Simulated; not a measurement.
# Charge state +1 of H_i (antibonding, by N) in GaN (F-43m), part 2 of 2

One charge state (+1) of a hydrogen interstitial in GaN (F-43m), run in a cell of 54 host atoms with 1 H put in.

Plane-wave PAW DFT, r2SCAN; relaxation and single points of a defect supercell at fixed charge in a uniform background.

So far: The structure; Geometry, r2SCAN.

**3. Single point on the relaxed structure**

Level of this step: plane-wave PAW DFT, r2SCAN; single point of a charged defect supercell on the structure relaxed with r2SCAN; PAW set soft_1.

This run also reports how far each state near the gap is spread.

Contents of qp1.point/input.yaml:

```yaml
crystal:
  checkpoint: "../qp1.relax.run"
  host: checkpoint
total_charge: 1
basis:
  ecutwfc: 500
  xc_grid: 2
hamiltonian:
  xc: r2scan
  pseudopotentials: { kind: paw, paw: { folder: soft_1 } }
kpoints:
  mp_grid: { grid: [2, 2, 2], shift: [0.5, 0.5, 0.5] }
scf:
  occupations: { method: fixed }
  max_iter: 100
output:
  forces: true
  eigenvalues: true
  charged_corrections:
    epsilon: 6.0
    static_epsilon: 10.56
    defect_position: [0.460716, 0.460716, 0.284518]
  eigenstates: { localisation: true }
  populations: true
  band_densities: [{ bands: [v1, v1] }, { bands: [c1, c1] }]
  write_density: true
  write_potential: true
  volumetric_format: npy
  elf: true
checkpoint:
  read: "../qp1.relax.run"
  write: "../qp1.point.run"
  compress: false
  write_wavefunctions: false
  write_every: 100000
```

Launch:

```console
> dft run input.yaml --threads 4 --pin off --max-ram 7536MiB --backend cpu --events-out ev --progress --plain --runs-dir out
```

Numbers of over 12 decimals in the logs are rounded to 6 here.

What it wrote:

```text
[...]
crystal.checkpoint: the structure is that of <dir>, a `relax` run, at its step 6: its result, under r2scan at a charge of 1 e; 55 atoms read, 0 with a starting moment; crystal.structure_sha256 for this input is
[...]
Crystal: 55 atoms, lattice volume = 587.120 Å³
Basis set: ecut = 500 eV, 15009 PW (Γ), exchange–correlation on 144×144×144 points (8 copies of the dense FFT grid, shifted against one another)
Bands: 298, of which v1, the nominal top of the filled ones, is band 243 counted from 1 (242 counted from 0)
Symmetry: 1 space group operations
[...]
k-points: 4 of 8 (time reversal used)
[...]
SCF iter   1: F=—  HF=-112787.390313 eV  |F-HF|=—  |Δ(HF+E_count)|=         —  Δρ=2.38e-6  dr2=3.02e-8  dr2_τ=1.10e-9  ethr=1.97e-11  ⟨swp⟩=3.0  Hψ=2939  notcnv=0
[...]
SCF iter   2: F=-112787.390313 eV  HF=-112787.390313 eV  |F-HF|=2.12e-9  |Δ(HF+E_count)|=   5.12e-9  Δρ=1.53e-6  dr2=1.29e-8  dr2_τ=2.57e-10  ethr=6.22e-12  ⟨swp⟩=7.0  Hψ=6173  notcnv=0
SCF 1 converged in 2 iterations: F = -112787.390313 eV  dr2 = 1.29e-8
[...]
SCF converged after 2 iterations
Free energy (F): -112787.390313 eV
[...]
Internal energy: -112787.390313 eV  (E = F + TS)
E sigma→0 (E₀):  -112787.390313 eV
Fermi energy:    10.098666 eV
[...]
--- Forces (eV/Å), atoms counted from 1 ---
  atom   1  Ga    -0.00010222    -0.00013907    -0.00002709
  atom   2  N      0.00004846     0.00001956    -0.00006787
  [... 23 atoms left out ...]
  atom  26  N     -0.00025166    -0.00040678     0.00058066
  atom  27  Ga     0.00035287    -0.00000342     0.00016074
  atom  28  N     -0.00037802    -0.00107928    -0.00002209
  [... 2 atoms left out ...]
  atom  31  Ga    -0.00015263     0.00069889     0.00010245
  atom  32  N     -0.00064281    -0.00031904     0.00008661
  atom  33  Ga    -0.00021713    -0.00010325    -0.00039308
  [... 10 atoms left out ...]
  atom  44  N     -0.00000361    -0.00075903    -0.00005459
  atom  45  Ga    -0.00034679    -0.00010366    -0.00008420
  [... 3 atoms left out ...]
  atom  49  Ga    -0.00033071    -0.00032249    -0.00059764
  [... 5 atoms left out ...]
  atom  55  H     -0.00025925     0.00045815     0.00091162
  max |Σ_I F_I| component: 3.77e-3 eV/Å
--- Charged-cell corrections in eV (Makov–Payne, q = +1.000 e, ε = 6.000 of the electrons, 10.560 with the ions) ---
[...]
E_corr1          = +0.413905  (monopole, q²α_M/2εL)
  F Makov-Payne    = n/a  (the rows are of the electrons' constant alone; dft place-levels tells what screens the charge)
[...]
--- Band table (eV) ---
[...]
[... further k-points left out ...]
--- Löwdin populations: 55 sites ---
  site symbol       q [e]
     0     Ga     12.1382
     1      N      5.8086
  [... 23 atoms left out ...]
    25      N      5.8154
    26     Ga     12.1278
    27      N      5.7979
  [... 2 atoms left out ...]
    30     Ga     12.1486
    31      N      5.8154
    32     Ga     12.1282
  [... 10 atoms left out ...]
    43      N      5.8154
    44     Ga     12.1282
  [... 3 atoms left out ...]
    48     Ga     12.1485
  [... 5 atoms left out ...]
    54      H      0.6781
  spilling = 0.001653 (of n_electrons = 486.000000)
--- Band densities, each state counted as filled ---
  window                                       electrons  max residual (eV)  cut levels
  bands: [v1, v1]                               2.000000             3.0e-9           0
  bands: [c1, c1]                               2.000000             2.2e-5           0
```

Elapsed: 59 s, on 4 threads of Arm Neoverse V1, shared host; peak memory 4.1 GiB.

From eigenstates.tsv, first k-point; energies on the run's zero. The participation number counts the atoms that a state is spread over, of 55; bands count from 0.

```csv
spin,band,energy (eV),occupation,participation,largest share on,share
both,237,9.360,2.00,33.1,N18,0.04
both,238,9.400,2.00,32.8,N2,0.06
both,239,9.589,2.00,35.5,N54,0.04
both,240,9.605,2.00,36.8,N2,0.04
both,241,10.075,2.00,32.4,N14,0.04
both,242,10.099,2.00,34.3,N50,0.04
both,243,13.245,0.00,53.4,Ga29,0.03
both,244,14.673,0.00,30.8,Ga29,0.11
both,245,14.848,0.00,47.3,Ga29,0.06
both,246,14.884,0.00,50.7,Ga3,0.03
both,247,14.975,0.00,50.0,Ga29,0.05
```

Under r2SCAN at the first k-point of a 2×2×2 shifted mesh, the highest filled state is spread over 34 of 55 atoms, and the lowest empty one, 3.15 eV above it, is spread over 53 of 55 atoms.

Valence electrons by atom (Löwdin), nearest atoms first, with the excess over far atoms of the same element, which can also hold differences between inequivalent host sites (the log counts sites from 0):

```csv
atom,distance from the centre (Å),electrons,excess
H55,0.15,0.678,-
N28,0.88,5.798,-0.012
Ga33,1.99,12.128,-0.009
Ga27,1.99,12.128,-0.009
Ga45,2.00,12.128,-0.009
N26,2.37,5.815,0.006
N32,2.37,5.815,0.006
N44,2.37,5.815,0.006
```

Smooth density of the highest filled band in the ac plane at fractional y = 0.461, through the centre, with atoms of N and H within 0.45 Å of it.

Values in units of 1e-2 Å⁻³, 13 rows by 16 columns, each cell a mean:
```
0.1 0.2 0.3 0.1 0.0 0.0 0.1 0.1 0.1 0.0 0.0 0.1 0.2 0.2 0.0 0.0
0.1 0.0 0.0 0.0 0.1 0.1 0.0 0.0 0.0 0.1 0.2 0.1 0.0 0.0 0.0 0.1
1.3 0.5 0.0 0.0 0.3 1.5 1.2 0.0 0.0 0.1 1.1 2.3 0.2 0.0 0.0 0.3
1.9 3.4 0.5 0.0 0.1 1.3 3.6 0.9 0.1 0.0 0.6 4.0 2.6 0.3 0.0 0.1
0.1 0.6 0.5 0.1 0.0 0.1 0.3 0.4 0.2 0.1 0.0 0.3 0.7 0.4 0.1 0.0
0.0 0.0 0.0 0.0 0.0 0.0 0.0 0.0 0.0 0.0 0.1 0.0 0.0 0.0 0.0 0.1
0.8 0.1 0.0 0.0 0.0 0.2 0.1 0.0 0.0 0.1 0.5 0.7 0.1 0.0 0.0 0.3
2.7 2.7 0.3 0.0 0.1 0.6 1.4 0.1 0.0 0.0 0.7 3.6 1.7 0.1 0.0 0.3
0.4 1.5 0.8 0.1 0.0 0.1 0.5 0.3 0.1 0.0 0.1 0.8 1.6 0.5 0.1 0.0
0.0 0.1 0.1 0.1 0.0 0.0 0.0 0.1 0.0 0.0 0.0 0.0 0.1 0.1 0.0 0.0
0.4 0.1 0.0 0.0 0.2 0.5 0.2 0.0 0.0 0.1 0.4 0.3 0.0 0.0 0.0 0.3
3.6 2.1 0.1 0.0 0.3 2.2 3.0 0.3 0.0 0.1 0.9 3.3 0.8 0.0 0.0 0.6
1.5 3.5 0.9 0.1 0.0 0.6 2.1 0.9 0.2 0.0 0.2 1.9 2.0 0.3 0.0 0.1
```
Columns run along a (9.4 Å), rows up along c (9.4 Å). Atoms in or near the plane, at fractional coordinates: N at (0.08, 0.08), N at (0.08, 0.42), N at (0.09, 0.75), N at (0.42, 0.09), N at (0.42, 0.40), N at (0.42, 0.75), N at (0.75, 0.09), N at (0.75, 0.42), N at (0.75, 0.75), H at (0.47, 0.26).

Smooth density of the lowest empty band in the ac plane at fractional y = 0.461, through the centre, with atoms of N and H within 0.45 Å of it.

Values in units of 1e-2 Å⁻³, 13 rows by 16 columns, each cell a mean:
```
0.4 0.1 0.1 0.2 0.7 0.8 0.3 0.1 0.1 0.3 0.3 0.1 0.1 0.1 0.5 0.9
0.4 0.2 0.1 0.1 0.2 0.4 0.4 0.3 0.2 0.1 0.1 0.1 0.1 0.2 0.3 0.5
0.7 0.7 0.1 0.1 0.1 0.7 0.9 0.2 0.2 0.1 0.3 1.0 0.4 0.1 0.2 0.2
0.9 2.8 0.9 0.2 0.3 0.7 2.8 1.3 0.1 0.2 0.2 1.4 1.4 0.2 0.2 0.1
0.2 0.5 0.4 0.4 1.4 0.9 0.5 0.6 0.1 0.3 0.3 0.2 0.3 0.1 0.3 0.4
0.2 0.1 0.1 0.4 1.1 1.3 0.7 0.2 0.1 0.1 0.2 0.2 0.1 0.1 0.1 0.2
0.4 0.2 0.1 0.2 0.2 0.3 0.4 0.2 0.2 0.1 0.2 0.5 0.1 0.1 0.1 0.1
1.2 1.8 0.3 0.1 0.1 1.3 4.0 1.5 0.1 0.2 0.3 1.8 1.2 0.2 0.2 0.1
0.3 0.9 0.4 0.2 0.4 0.3 1.5 1.8 0.2 0.4 0.3 0.3 0.8 0.2 0.3 0.4
0.3 0.1 0.1 0.1 0.5 0.5 0.5 1.5 0.9 0.5 0.5 0.2 0.1 0.1 0.2 0.4
0.1 0.1 0.1 0.1 0.1 0.2 0.3 0.6 0.8 0.4 0.2 0.2 0.1 0.1 0.1 0.1
1.1 1.2 0.2 0.1 0.1 1.0 1.9 0.5 0.2 0.2 0.4 1.9 1.0 0.1 0.1 0.1
0.5 1.6 0.6 0.2 0.4 0.4 1.6 1.1 0.1 0.3 0.2 0.9 1.5 0.3 0.4 0.3
```
Columns run along a (9.4 Å), rows up along c (9.4 Å). Atoms in or near the plane, at fractional coordinates: N at (0.08, 0.08), N at (0.08, 0.42), N at (0.09, 0.75), N at (0.42, 0.09), N at (0.42, 0.40), N at (0.42, 0.75), N at (0.75, 0.09), N at (0.75, 0.42), N at (0.75, 0.75), H at (0.47, 0.26).

ELF in the ac plane at fractional y = 0.461, through the centre, with atoms of N and H within 0.45 Å of it. It is the smooth field of the valence electrons, not physical close to the nuclei.

Values, 13 rows by 16 columns, each cell a mean:
```
0.25 0.45 0.49 0.28 0.17 0.20 0.38 0.48 0.34 0.17 0.18 0.29 0.46 0.44 0.20 0.18
0.37 0.20 0.07 0.06 0.22 0.37 0.26 0.09 0.05 0.16 0.39 0.37 0.15 0.05 0.08 0.29
0.76 0.68 0.34 0.07 0.38 0.75 0.72 0.47 0.11 0.23 0.69 0.75 0.62 0.22 0.09 0.53
0.75 0.65 0.72 0.30 0.26 0.69 0.67 0.74 0.46 0.18 0.56 0.72 0.71 0.63 0.18 0.39
0.40 0.65 0.68 0.41 0.19 0.32 0.62 0.69 0.51 0.19 0.22 0.48 0.65 0.58 0.23 0.19
0.24 0.16 0.16 0.13 0.12 0.15 0.15 0.17 0.12 0.13 0.25 0.21 0.13 0.11 0.11 0.23
0.73 0.56 0.19 0.04 0.31 0.64 0.60 0.29 0.05 0.21 0.64 0.71 0.47 0.11 0.10 0.55
0.75 0.66 0.65 0.20 0.32 0.76 0.66 0.71 0.35 0.18 0.64 0.70 0.69 0.53 0.14 0.51
0.57 0.73 0.72 0.36 0.17 0.42 0.68 0.76 0.55 0.17 0.30 0.64 0.73 0.68 0.25 0.22
0.19 0.25 0.28 0.18 0.17 0.17 0.36 0.84 0.65 0.15 0.18 0.20 0.26 0.26 0.15 0.18
0.58 0.37 0.09 0.05 0.33 0.59 0.46 0.23 0.19 0.16 0.53 0.56 0.28 0.05 0.09 0.43
0.76 0.69 0.52 0.12 0.37 0.75 0.70 0.63 0.22 0.20 0.68 0.72 0.69 0.37 0.11 0.54
0.70 0.71 0.76 0.36 0.21 0.59 0.74 0.76 0.52 0.18 0.43 0.73 0.74 0.68 0.22 0.30
```
Columns run along a (9.4 Å), rows up along c (9.4 Å). Atoms in or near the plane, at fractional coordinates: N at (0.08, 0.08), N at (0.08, 0.42), N at (0.09, 0.75), N at (0.42, 0.09), N at (0.42, 0.40), N at (0.42, 0.75), N at (0.75, 0.09), N at (0.75, 0.42), N at (0.75, 0.75), H at (0.47, 0.26).

From the caveats of place-levels on the r2SCAN run of this state at a 2×2×2 shifted mesh, each cut to its opening words:

- charge +1: it parts from the run at its places by a charge that spreads by about 3.4 Å along one vector (1.3 Å or more is wide), by its potential at epsilon 6, taken for [...]

**4. Results**

* charge: +1
* total moment: none, the run has no spin polarisation
* energy gained in the first finished relaxation of this state as set up: 2.27 eV, from the start as set up
* largest displacement from the places given at the start: 0.16 Å
* neighbours of H55: N 1.03, Ga 2.03, Ga 2.03, Ga 2.03, N 2.27, N 2.27, N 2.28 Å
* highest filled state at the first k-point: spread over 34 of 55 atoms
* lowest empty state at the first k-point: 3.15 eV above it, spread over 53 of 55 atoms

**Reading.** At charge +1 the cell relaxes by 2.27 eV from its start (a figure that depends in part on that start) in its first finished relaxation; after the last one (r2SCAN) atoms stand up to 0.16 Å from the places given at the start; at the first k-point the highest filled state is spread over 34 of 55 atoms and the lowest empty one lies 3.15 eV above it. place-levels (r2SCAN) holds charge +1 at 0 μB, and puts (+1/0) at 3.31 eV (with band filling) (no change of the lowest state) above the valence top, with a gap of 2.47 eV. The energy fell by 2.269 eV from the randomly displaced start; against the sites as typed, H55 ends farthest off, by 0.16 Å, once the mean shift is taken out. Against a neutral run at the same places, place-levels reads the difference in charge as wide (3.39 Å where it is widest against the cell, wide from 1.33 Å); the carrier so read can be that of either run. What this leaves open: r2SCAN makes the gap too small and tends to spread out bound carriers.

[Logs are printed without paths, hosts, clocks, repeated set-up lines and the standing remarks that a program may print on its own settings, such as how far it seeks lower states.]

[Hosts, paths, dates, database ids (printed as entryN), source tags and the programs' standing remarks are cut or masked in the printed files.]

[A defect's name tells the site on which it was built; relaxed atoms can leave that site.]

[For some hosts the program warned that the k-mesh of the response run may be too coarse for force constants and the static dielectric constant; such warnings are not shown here.]
